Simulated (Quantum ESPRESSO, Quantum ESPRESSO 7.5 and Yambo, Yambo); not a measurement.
## How the form of the self-energy moves the gap of NH4Br (P-43m)

Wanted: the gap of NH4Br (P-43m) under several approximations, with cost.

Method: PBEsol and many-body steps on it, plane waves, in Quantum ESPRESSO 7.5 and Yambo 5.3.0.

## 1. The structure

It takes space group P-43m (No. 215, cubic). Conventional cell: a = 4.000 Å, b = 4.000 Å, c = 4.000 Å, α = 90.00°, β = 90.00°, γ = 90.00°. H has 1 N at 1.03 Å nearest. Nearest to Br lie 4 H at 2.44 Å. Nearest to N lie 4 H at 1.03 Å. Farther neighbours and most contacts between anions are not listed.

The cell and positions come from the Crystallography Open Database and are kept as given unless a step says otherwise.

## 2. Empty states on the mesh, 4×4×4 mesh, 274 bands

This step: Quantum ESPRESSO 7.5; DFT, PBEsol, plane waves, norm-conserving pseudopotentials.

The sums over transitions need many empty states on a uniform mesh; this step solves for them.

Input file pw.in:

```
&control
  calculation = 'nscf'
  prefix = 'x'
  outdir = 'o'
  pseudo_dir = 'pseudo'
/
&system
  ibrav = 0
  nat = 6
  ntyp = 3
  ecutwfc = 72.0
  nbnd = 274
  force_symmorphic = .true.
/
&electrons
  conv_thr = 1e-9
  electron_maxstep = 80
  diago_full_acc = .true.
  diago_thr_init = 5e-6
/
ATOMIC_SPECIES
  H 1.008 H.upf
  Br 79.904 Br.upf
  N 14.007 N.upf
CELL_PARAMETERS angstrom
  4.0000000000 0.0000000000 0.0000000000
  0.0000000000 4.0000000000 0.0000000000
  0.0000000000 0.0000000000 4.0000000000
ATOMIC_POSITIONS crystal
  H 0.1480000000 0.1480000000 0.1480000000
  H 0.1480000000 0.8520000000 0.8520000000
  H 0.8520000000 0.8520000000 0.1480000000
  H 0.8520000000 0.1480000000 0.8520000000
  Br 0.5000000000 0.5000000000 0.5000000000
  N 0.0000000000 0.0000000000 0.0000000000
K_POINTS automatic
  4 4 4 0 0 0
```

On the command line:

```sh
$ OMP_NUM_THREADS=1 mpirun -n 4 pw.x -nk 4 -in pw.in > pw.out
```

What it wrote:

```text
Program PWSCF v.7.5 starts

     This program is part of the open-source Quantum ESPRESSO suite
     for quantum simulation of materials; please cite
         "P. Giannozzi et al., J. Phys.:Condens. Matter 21 395502 (2009);
         "P. Giannozzi et al., J. Phys.:Condens. Matter 29 465901 (2017);
         "P. Giannozzi et al., J. Chem. Phys. 152 154105 (2020);
     in publications or presentations arising from this work. More details at

     Atomic positions and unit cell read from directory:
     o/x.save/

     Message from routine setup:
[...]
k = 0.0000 0.0000-0.5000 (  4436 PWs)   bands (ev):

[...]
54.3928  55.3697  56.3153  56.3672  56.3672  57.6653  59.0821  61.6506
     [... 23 further rows ...]
   144.7072 144.7072 144.9811 144.9811 145.1036 145.3315 145.4394 146.3737
   146.5346 146.6528

          k = 0.0000 0.2500 0.2500 (  4466 PWs)   bands (ev):

     [... further k-points ...]

     highest occupied, lowest unoccupied level (ev):     1.0790    5.1764

     XML data file, pseudopotentials, collected wavefunctions

=------------------------------------------------------------------------------=
   JOB DONE.
=------------------------------------------------------------------------------=
```

It took 43 s on 4 MPI ranks of Arm Neoverse V1, shared host; peak memory 0.63 GiB; 2.9 min of CPU time.

This step gave:

* gap: 4.097 eV
* k of the valence top: 0, -0.5, -0.5
* k of the conduction bottom: 0, 0, 0
* least direct gap: 4.185 eV
* k points computed: 10
* lowest point of the top converged band, above the valence top: 135.4085 eV

On this mesh the gap is 4.097 eV.

The density comes from a self-consistent run that is not shown.

## 3. Conversion and set-up

This step: Yambo 5.3.0; conversion and set-up on PBEsol, plane waves, norm-conserving pseudopotentials.

The states are converted to the many-body program's format and the q mesh is built.

On the command line:

```sh
$ (cd o/x.save; p2y > p2y.log; mv SAVE ../..); yambo > setup.log
```

What it wrote:

```text
 Yambo, version 5.3.0

 [02] CORE Variables Setup
 =========================

  [02.01] Unit cells
  ==================

  Cell kind             :  CUB
  Atoms in the cell     :  H  Br  N
  number of H  atoms    :   4
  number of Br atoms    :  1
  number of N  atoms    :  1

  List of atomic masses
  Mass of H     :  1.008000
  Mass of Br    :  79.90400
  Mass of N     :  14.00700

  List of atomic coordinates    : [cc]
  H1       :  1.118718  1.118718  1.118718  order 1
  H2       :  1.118718  6.440187  6.440187  order 2
  H3       :  6.440187  6.440187  1.118718  order 3
[...]
IBZ Q-points                                      :  10
 BZ  Q-points                                      :   64

 K/Q-points units:
 rlu = crystal or reduced units; cc = cartesian coordinates; iku = interal k-units

 Q [ 1]         [rlu]:  0.000000  0.000000  0.000000
 Q [ 2]         [rlu]:  0.000000  0.000000  0.250000
 Q [ 3]         [rlu]:  0.000000  0.000000 -0.500000
[...]
Q [ 8]         [rlu]:  0.250000  0.250000 -0.500000
 Q [ 9]         [rlu]:  0.250000 -0.500000 -0.500000
 Q [10]         [rlu]: -0.500000 -0.500000 -0.500000

  [03.01] X indexes
  =================

   [03.01.01] Sigma indexes
   ========================

 [06] Game Over & Game summary
```

## 4. G0W0, Godby-Needs plasmon pole

Now the one-shot GW correction: screening in the RPA, then the self-energy of the levels asked for.

This step: G0W0 on PBEsol, plane waves, norm-conserving pseudopotentials.

Input file gw2.in:

```
HF_and_locXC
gw0
dyson
ppa
em1d
rim_cut
RandQpts= 1000000
RandGvec= 1 RL
EXXRLvcs= 72 Ry
VXCRLvcs= 288 Ry
Chimod= "HARTREE"
% BndsRnXp
 1 | 116 |
%
NGsBlkXp= 10.5 Ry
% LongDrXp
 1 | 1 | 1 |
%
% GbndRnge
 1 | 116 |
%
DysSolver= "n"
ExtendOut
PPAPntXp= 27.21138 eV
% QPkrange
 6 | 6 | 7 | 10 |
 1 | 1 | 7 | 10 |
%
```

On the command line:

```sh
$ OMP_NUM_THREADS=1 mpirun -n 4 yambo -F gw2.in -J gw2 -C gw2 > gw2.log
```

What it wrote:

```text
 Yambo, version 5.3.0

 [02] CORE Variables Setup
 =========================

  [... cell, symmetries and grids as in the set-up ...]

  [02.05] Energies & Occupations
  ==============================

  [X] === General ===
  [X] Electronic Temperature                        :  0.000000  0.000000 [eV K]
  [X] Bosonic    Temperature                        :  0.000000  0.000000 [eV K]
  [X] Finite Temperature mode                       : no
  [X] El. density                                   :  0.25000E+24 [cm-3]
  [X] Fermi Level                                   :  1.079024 [eV]

  [X] === Gaps and Widths ===
  [X] Conduction Band Min                           :  4.097338 [eV]
  [X] Valence Band Max                              :  0.000000 [eV]
  [X] Filled Bands                                  :   8
  [X] Empty Bands                                   :    9  274
  [X] Direct Gap                                    :  4.184637 [eV]
  [X] Direct Gap localized at k                     :  1
  [X] Indirect Gap                                  :  4.097338 [eV]
  [X] Indirect Gap between kpts                     :   6   1
  [X] Last valence band width                       :  1.471107 [eV]
  [X] 1st conduction band width                     :  3.655939 [eV]

 [03] Transferred momenta grid and indexing
 ==========================================

 IBZ Q-points                                      :  10
 BZ  Q-points                                      :   64

 K/Q-points units:
 rlu = crystal or reduced units; cc = cartesian coordinates; iku = interal k-units

 Q [ 1]         [rlu]:  0.000000  0.000000  0.000000
 Q [ 2]         [rlu]:  0.000000  0.000000  0.250000
 Q [ 3]         [rlu]:  0.000000  0.000000 -0.500000
 Q [ 4]         [rlu]:  0.000000  0.250000  0.250000
 Q [ 5]         [rlu]:  0.000000  0.250000 -0.500000
 Q [ 6]         [rlu]:  0.000000 -0.500000 -0.500000
 Q [ 7]         [rlu]:  0.250000  0.250000  0.250000
 Q [ 8]         [rlu]:  0.250000  0.250000 -0.500000
 Q [ 9]         [rlu]:  0.250000 -0.500000 -0.500000
 Q [10]         [rlu]: -0.500000 -0.500000 -0.500000

 [04] Coloumb potential Random Integration (RIM)
 ===============================================

  [04.01] RIM initialization
  ==========================

  * Diagonal components only detected *

  8 x (sBL volume)        :  0.071792 [a.u.]
  sBZ random points       :  1000000
  Points outside the sBZ  :   7992674
  RL volume               :  0.574332 [a.u.]
  Integrated volume       :  0.574858 [a.u.]

  [04.02] RIM integrals
  =====================

  Gamma point sphere radius             :  0.075389 [a.u.]
  Points outside the sphere             :   799758
  [Int_sBZ(q=0) 1/q^2]*(Vol_sBZ)^(-1/3) =:  7.677921
                                 should be <:  7.795600

  Summary of Coulomb integrals for non-metallic bands |Q|[au] RIM/Bare

  Q [1] 0.100000E-4 0.984904 * Q [2] 0.207807 1.050352
  Q [4] 0.293884 1.049366 * Q [7] 0.359933 1.034451
  Q [3] 0.415615 1.019613 * Q [5] 0.464671 1.017741
  Q [8] 0.509022 1.015471 * Q [6] 0.587768 1.012059
  Q [9] 0.623422 1.010860 * Q [10] 0.719866 1.008585

 [WARNING] [Xp] User bands 1-116 break level degeneracy

 [05] Dipoles
 ============

  [05.01] Setup: observables and procedures
  =========================================

 [06] Dynamic Dielectric Matrix (PPA)
 ====================================

 [WR./gw2//ndb.pp]---------------------------------------------------------------
  Brillouin Zone Q/K grids (IBZ/BZ)                :   10   64   10   64
  RL vectors                                       :   5575 [WF]
  Coulomb cutoff potential                         : none
  Electronic Temperature                           :  0.000000 [K]
  Bosonic    Temperature                           :  0.000000 [K]
  PPA    diel. fun.  energies                      : Perdew, Burke & Ernzerhof SOL(X)+Perdew, Burke & Ernzerhof SOL(C)
  wavefunctions                                    : Perdew, Burke & Ernzerhof SOL(X)+Perdew, Burke & Ernzerhof SOL(C)
  Global Gauge                                     : length
  X matrix size                                    :  257
  X band range                                     :    1  116
  X e/h energy range                               : -1.000000 -1.000000 [eV]
  X Time ordering                                  : R
  X Hxc Kernel                                     : HARTREE
  X Drude frequency                                :  0.000000  0.000000
  X poles                                          :  100.0000 [o/o]
  RL vectors in the sum                            :   5575
  [r,Vnl] included                                 : yes
  Field direction                                  :  0.577350E-5  0.577350E-5  0.577350E-5
  BZ energy Double Grid                            : no
  BZ energy DbGd points                            : 0
  BZ Q point size factor                           : -1.000000
  X Optical Averaged directions                    : none

 [07] Local Exchange-Correlation + Non-Local Fock
 ================================================

 [VXC] Plane waves :   35585
 [EXS] Plane waves :   4553

 QP @ state[ 1 ] K range:  1  1
 QP @ state[ 1 ] b range:   7  10
 QP @ state[ 2 ] K range:   6   6
 QP @ state[ 2 ] b range:   7  10

 [xc] Functional : Perdew, Burke & Ernzerhof SOL(X)+Perdew, Burke & Ernzerhof SOL(C)
 [xc] LIBXC used to calculate xc functional
  PP Number of Atomic Species                      :  3
  NLCC RL compoments                               :   35585
  PP Number of Atomic Species                      :  3
  NLCC RL compoments                               :   35585

 [xc] E_xc :  -6.509624 [Ha]
      E_xc :  -13.01925 [Ry]

  Local XC kind (lXC) : Perdew, Burke & Ernzerhof SOL(X)+Perdew, Burke & Ernzerhof SOL(C)
  Non-Local XC kind (nlXC) : Hartree-Fock

  Corrections @ K [1] :  [eV]
 <7|nlXC|7> = -16.66521 -0.68265E-17 <7|lXC|7> = -12.99873 -0.14161E-15
 <8|nlXC|8> = -16.66524 -0.71901E-18 <8|lXC|8> = -12.99873 -0.94408E-16
 <9|nlXC|9> = -5.012816  0.17463E-18 <9|lXC|9> = -9.265698  0.000000
 <10|nlXC|10> = -2.999236 -0.86873E-18 <10|lXC|10> = -7.167320 -0.18882E-15

  Corrections @ K [6] :  [eV]
 <7|nlXC|7> = -16.53413  0.65650E-17 <7|lXC|7> = -12.54733  0.18882E-15
 <8|nlXC|8> = -16.53186 -0.24155E-17 <8|lXC|8> = -12.86961  0.14161E-15
 <9|nlXC|9> = -4.391800 -0.10706E-18 <9|lXC|9> = -8.740475  0.94408E-16
 <10|nlXC|10> = -4.300161  0.32767E-17 <10|lXC|10> = -8.981473 -0.47204E-16

 [08] Dyson equation: Newton solver
 ==================================

  [08.01] G0W0 (W PPA)
  ====================

  [  GW  ] Bands range     :    1  116
  [GW/PPA] G damping       :  0.100000 [eV]

  QP @ state[ 1 ] K range:  1  1
  QP @ state[ 1 ] b range:   7  10
  QP @ state[ 2 ] K range:   6   6
  QP @ state[ 2 ] b range:   7  10

   Sc/G bands                                       :    1  116
   Sc/G damping                                     :  0.100000 ev
   Sc bands terminator                              : no
   Sx RL components                                 :   4553

   QP @ state[ 1 ] K range                          :  1  1
   QP @ state[ 1 ] b range                          :   7  10
   QP @ state[ 2 ] K range                          :   6   6
   QP @ state[ 2 ] b range                          :   7  10
   GF energies kind                                 : Perdew, Burke & Ernzerhof SOL(X)+Perdew, Burke & Ernzerhof SOL(C)
   GF WF`s kind                                     : Perdew, Burke & Ernzerhof SOL(X)+Perdew, Burke & Ernzerhof SOL(C)
   Xs energies kind                                 : Perdew, Burke & Ernzerhof SOL(X)+Perdew, Burke & Ernzerhof SOL(C)
   Xs WF`s kind                                     : Perdew, Burke & Ernzerhof SOL(X)+Perdew, Burke & Ernzerhof SOL(C)

 [11] Game Over & Game summary
```

This step gave:

```
G0W0 gap on the points computed              : 6.523 eV
starting gap on the mesh                     : 4.097 eV
k of the valence top                         : 0, -0.5, -0.5
k of the conduction bottom                   : 0, 0, 0
least direct G0W0 gap on the computed points : 6.592 eV
Z at the valence top                         : 0.8178
Z at the conduction bottom                   : 0.8531
```

The gap on the mesh goes from 4.10 eV to 6.52 eV, a correction of +2.43 eV.

(Part 1 of 2 ends here.)

[Paths, hosts, dates, memory and timing lines, banners, echoed tables and standing remarks are left out of the program output.]

[Logs are printed without paths, hosts, clocks, repeated set-up lines and the standing remarks that a program may print on its own settings, such as how far it seeks lower states.]

[Runs of the session that timed out or met a known fault of the program may be left out.]

[Hosts, paths, dates, database ids (printed as entryN), source tags and the programs' standing remarks are cut or masked in the printed files.]
